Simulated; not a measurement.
**SiC (Moissanite): second-harmonic generation and kin**

How strongly does SiC (Moissanite) double the frequency of light?

Main program and level: unnamed code; DFT, PBE, plane-wave PAW, default files, scalar-relativistic, independent-particle optical response without local fields.

### Step 1. Set-up

It takes space group P6_3mc (No. 186, hexagonal). Conventional cell: a = 3.076 Å, b = 3.076 Å, c = 5.048 Å, α = 90.00°, β = 90.00°, γ = 120.00°. Si has 4 C at 1.87 to 1.94 Å nearest. Nearest to C lie 4 Si at 1.87 to 1.94 Å. Farther neighbours are not listed.

### Step 2. Ground state and bands

The self-consistent density comes first; it also tells whether there is a gap, which decides the occupations and the need for a Drude term.

This step: DFT, PBE, plane-wave PAW, default files, scalar-relativistic, ground state.

File input.yaml:

```yaml
crystal:
  lattice:
    - [3.076, 0.0, 0.0]
    - [-1.538, 2.663894142, 0.0]
    - [0.0, 0.0, 5.048]
  atoms:
    - { symbol: Si, position: [0.6666666667, 0.3333333333, 0.5] }
    - { symbol: Si, position: [0.3333333333, 0.6666666667, 0.0] }
    - { symbol: C, position: [0.6666666667, 0.3333333333, 0.885] }
    - { symbol: C, position: [0.3333333333, 0.6666666667, 0.385] }
kpoints:
  mp_grid: { grid: [8, 8, 5] }
  band_path:
    path:
      - [[0.0, 0.0, 0.0], [0.5, 0.0, 0.0], [0.33333333, 0.33333333, 0.0], [0.0, 0.0, 0.0], [0.0, 0.0, 0.5], [0.5, 0.0, 0.5], [0.33333333, 0.33333333, 0.5], [0.0, 0.0, 0.5]]
      - [[0.5, 0.0, 0.5], [0.5, 0.0, 0.0]]
      - [[0.33333333, 0.33333333, 0.0], [0.33333333, 0.33333333, 0.5]]
    npoints: 6
scf:
  occupations: { method: fermi_dirac, width: 0.05 }
  n_extra_bands: 8
hamiltonian:
  xc: pbe
  pseudopotentials: { kind: paw }
output:
  forces: true
  stress: true
  populations: true
  write_bands: true
  write_density: true
  write_potential: true
  elf: true
  volumetric_format: npy
```

The run is started by

```console
> dft run input.yaml --threads 4 --pin off --max-ram 8192MiB --backend cpu --events-out ev --progress --plain --runs-dir out
```

Numbers of over 12 decimals in the logs are rounded to 6 here.

What it wrote:

```text
[...]
Crystal: 4 atoms, lattice volume = 41.364 Å³
Basis set: ecut = 420 eV, 785 PW (Γ), exchange–correlation on 48×48×72 points (8 copies of the dense FFT grid, shifted against one another)
Bands: 16, of which v1, the nominal top of the filled ones, is band 8 counted from 1 (7 counted from 0)
[...]
Space group: P63mc (ITA 186), of the structure as read, at distance tolerance 3.5e-5 Å
k-points: 30 of 320 (time reversal used)
[...]
preconditioner: auto → none  [insulator: Δε(μ)=2.555 eV  Ē_g=14.030 eV  σ=0.050 eV  W_gap=1.00  n_scr=2 (ndim 8)  ℏωp=23.1 eV  f_vac=0.000  D(μ)=0.00/eV (n_scr^D=0)  ε∞_Penn≈3.7]
[...]
SCF 1 converged in 6 iterations: F = -1774.264894 eV  dr2 = 1.25e-10
[...]
SCF converged after 6 iterations
Free energy (F): -1774.264894 eV
[...]
Fermi energy:    11.023662 eV
[...]
```

Run time: 1.7 s. Hardware: 4 threads of Intel Xeon Platinum 8559C (Emerald Rapids), shared host; peak memory 0.36 GiB.

Numbers from this step:

```
free energy                  : -1774.2649 eV
Fermi energy                 : 11.02 eV
gap by band count            : 2.580 eV
electrons                    : 16
symmetry operations          : 12
pressure                     : 3.694 GPa
gap on the k-mesh            : 2.580 eV
volume                       : 41.36 Å³
gap on the path              : 2.325 eV
least direct gap on the path : 4.079 eV
```

There is a gap, 2.32 eV on the path. The cell is left with a pressure of 3.7 GPa and forces up to 0.75 eV/Å, as it stands unrelaxed at this level.

### Step 3. Spectrum

With the density converged, the vertical transitions are summed over the zone.

This step: DFT, PBE, plane-wave PAW, default files, scalar-relativistic, independent-particle optical response without local fields.

input.yaml, the sections that differ from step 2:

```yaml
kpoints:
  mp_grid: { grid: [8, 8, 5] }
scf:
  occupations: { method: fixed }
output:
  optics:
    e_range: [0, 22]
    de: 0.05
    sigma: 0.1
    nscf_kmesh: { grid: [12, 12, 6] }
    bands: { spectra_wanted_up_to: 22 }
# crystal, hamiltonian: as in step 2
```

What it wrote:

```text
[...]
Crystal: 4 atoms, lattice volume = 41.364 Å³
Basis set: ecut = 420 eV, 785 PW (Γ)
Bands: 12, of which v1, the nominal top of the filled ones, is band 8 counted from 1 (7 counted from 0)
Symmetry: 12 space group operations
[...]
k-points: 30 of 320 (time reversal used)
[...]
SCF iter   1: F=—  HF=-1774.264977 eV  |F-HF|=—  |Δ(HF+E_count)|=         —  Δρ=2.40e-3  dr2=2.54e-3  ethr=1.77e-3  ⟨swp⟩=4.5  Hψ=2087  notcnv=0  defer=57
[...]
SCF iter   7: F=-1774.264962 eV  HF=-1774.264962 eV  |F-HF|=7.50e-12  |Δ(HF+E_count)|=  1.74e-10  Δρ=1.20e-7  dr2=3.56e-12  ethr=1.00e-12  ⟨swp⟩=4.5  Hψ=1553  notcnv=0
SCF 1 converged in 7 iterations: F = -1774.264962 eV  dr2 = 3.56e-12
[...]
NSCF: frozen V_eff on 76 k-points
output.optics: what the bands over the 31 summed would add to eps1, eps2 and the energy-loss function is held between a lower and an upper bound (10 Lanczos steps). eps1, eps2 and their loss function (loss_summed_bands) are given on every row as the summed bands alone make them. Along an axis, on a row where the two bounds hold the loss function to about 1 % of the greater of itself and 0.5 % of |1/eps|, its cell (loss_completed) is given, with the completed eps1 and eps2 that it is formed of (a cell that is left empty reads nan in the table and null in the record). The two bounds hold it so along every axis on all 441 rows up to 22.000 eV. [rest of the remark cut]
SCF converged after 7 iterations
Free energy (F): -1774.264962 eV
[...]
Internal energy: -1774.264962 eV  (E = F + TS)
E sigma→0 (E₀):  -1774.264962 eV
Fermi energy:    9.784197 eV
[...]
--- Band table (eV; the first three rows and the last of 30) ---
  k-point 0: bands = [... 4 lower, 8.2273, 9.5073, 9.5073, 9.7842, 14.4016, 15.7946, 16.2903, 16.2903]
  k-point 1: bands = [... 4 lower, 8.3335, 8.7104, 9.3663, 9.3663, 14.5817, 16.3595, 16.3595, 16.5982]
  k-point 2: bands = [... 4 lower, 8.6253, 8.6253, 9.0183, 9.0183, 15.1089, 15.9268, 16.6739, 16.6739]
  k-point 29: bands = [... 4 lower, 3.9767, 4.7468, 7.5481, 7.9827, 14.1410, 14.9451, 15.4556, 16.5468]
```

It took 11 s on 4 threads; peak memory 0.73 GiB.

In the SCF lines HF is the Harris–Foulkes energy and dr2 the Hartree energy of the density residual, in eV; the loop may stop once dr2 is under the threshold and the program's other checks hold. Hψ counts applications of the Hamiltonian.

Read-outs, printed or worked out from the files:

* electronic dielectric constant ε∞, mean over x, y and z (by symmetry where fewer were run): 7.293
* absorption onset, first axis (α over 10⁴ cm⁻¹, or the direct gap if that lies higher): 4.678 eV
* main peak of Im epsilon, first axis: 6.505 eV
* least direct gap on the mesh: 4.079 eV
* bands summed: 31
* spectra valid up to: 27.46 eV
* program's estimate of the k-sum error in Im epsilon: 0.05 %
* electrons in the f-sum: 13.55

The Im ε has structure finer than the step of the table below, so its rows give means over 1 eV, whole bins alone (the curve runs from 0 to 22 eV). Peaks (eV: height): E ∥ x or y 6.5: 21.8; E ∥ z 6.5: 22.0, 7.3: 19.3.

The Im ε by photon energy; means over each step:

```csv
photon energy (eV),E ∥ x or y,E ∥ z
4,9.7e-4,2.4e-4
5,1.64,6.41
6,13.9,16.2
7,17.3,16.9
8,12.7,12.2
9,9.90,8.51
10,6.11,5.09
11,3.89,3.70
12,2.89,2.72
13,2.06,1.95
14,1.44,1.34
15,1.06,0.927
16,0.776,0.697
17,0.562,0.575
18,0.428,0.446
19,0.333,0.342
20,0.233,0.308
21,0.199,0.278
```

### Step 4. Second-order susceptibility

Perturbation theory gives the static χ(2) as a third derivative of the energy, with local fields and without empty bands; it vanishes with a centre of inversion.

This step: DFT, PBE, plane-wave PAW, default files, scalar-relativistic, static second-order response by perturbation theory.

input.yaml, as its differences from that of step 3:

```diff
@@ -17,8 +17,3 @@
   pseudopotentials: { kind: paw }
-output:
-  optics:
-    e_range: [0, 22]
-    de: 0.05
-    sigma: 0.1
-    nscf_kmesh: { grid: [12, 12, 6] }
-    bands: { spectra_wanted_up_to: 22 }
+dielectric:
+  raman: true
```

What it wrote:

```text
[...]
Crystal: 4 atoms, lattice volume = 41.364 Å³
Basis set: ecut = 420 eV, 785 PW (Γ), exchange–correlation on 48×48×72 points (8 copies of the dense FFT grid, shifted against one another)
Bands: 12, of which v1, the nominal top of the filled ones, is band 8 counted from 1 (7 counted from 0)
[...]
k-points: 93 of 320 (irreducible under 2 space group operations, time reversal used)
[...]
SCF 1 converged in 7 iterations: F = -1774.264894 eV  dr2 = 3.39e-12
[...]
DFPT response loops at Γ: preconditioner auto → Resta (q_TF=auto, 2.329 Å⁻¹)  ε∞=4.8 (no band partly filled); β = 1.00, the filter's whole step (`scf.mixing.beta` (0.50) is not read by the response loops at its default; to damp them type it under 1.00, their step now; it binds the ground state too); Broyden in place of MSR1
[...]
Bands: 9, of which v1, the nominal top of the filled ones, is band 8 counted from 1 (7 counted from 0)
k-points: 224
[...]
SCF 1 converged in 5 iterations: F = -1774.264991 eV  dr2 = 1.61e-11
[...]
SCF converged after 7 iterations
Free energy (F): -1774.264894 eV
[...]
Fermi energy:    9.784123 eV
[...]
ε∞ (high-frequency dielectric tensor):
[...]
solved inside a basis spanned on kpoints, on 14×14×8 k-points transformed towards the longest dipole: ε∞ is read to err by 2.3e-2, Z* by 1.3e-2 e (field_mesh: kpoints solves on kpoints); Z* is corrected for what the basis lacks
[...]
```

Elapsed: 62 s, on 4 threads; peak memory 1.6 GiB; 4 min of CPU time.

Numbers from this step:

| Item | Value |
| --- | --- |
| largest chi(2) component at low energy | 12.23 pm/V |

Static second-order susceptibility; symmetry ties some of these components together. Chi2, by row:

```csv
component,χ(2) (pm/V),d (pm/V)
xxz,-12.23,-6.12
yyz,-12.23,-6.12
zzz,3.17,1.59
```

### Step 5. What came out

```yaml
gap_on_the_path: 2.32 eV
least_direct_gap_on_the_path: 4.08 eV
electronic_dielectric_constant_eps_infinity_mean_over_x_y_and_z_by_symmetry_where_fewer_were_run_independent_particles: 7.29
absorption_onset_first_axis_alpha_over_1e4_cm_minus1_or_the_direct_gap_if_that_lies_higher: 4.68 eV
main_peak_of_im_epsilon_first_axis: 6.50 eV
largest_chi_2_component_at_low_energy_second_order_susceptibility: 12.2 pm/V
```

In words: The largest component at low energy is 12.2 pm/V. In the base spectrum excitons and phonon-assisted transitions are missing, and so are local fields; PBE gaps are as a rule too small, which pulls the onset down and ε∞ up. In the base run ε includes the program's bounded estimate of what the bands above those summed add.

[Logs are printed without paths, hosts, clocks, repeated set-up lines and the standing remarks that a program may print on its own settings, such as how far it seeks lower states.]

[Hosts, paths, dates, database ids (printed as entryN), source tags and the programs' standing remarks are cut or masked in the printed files.]
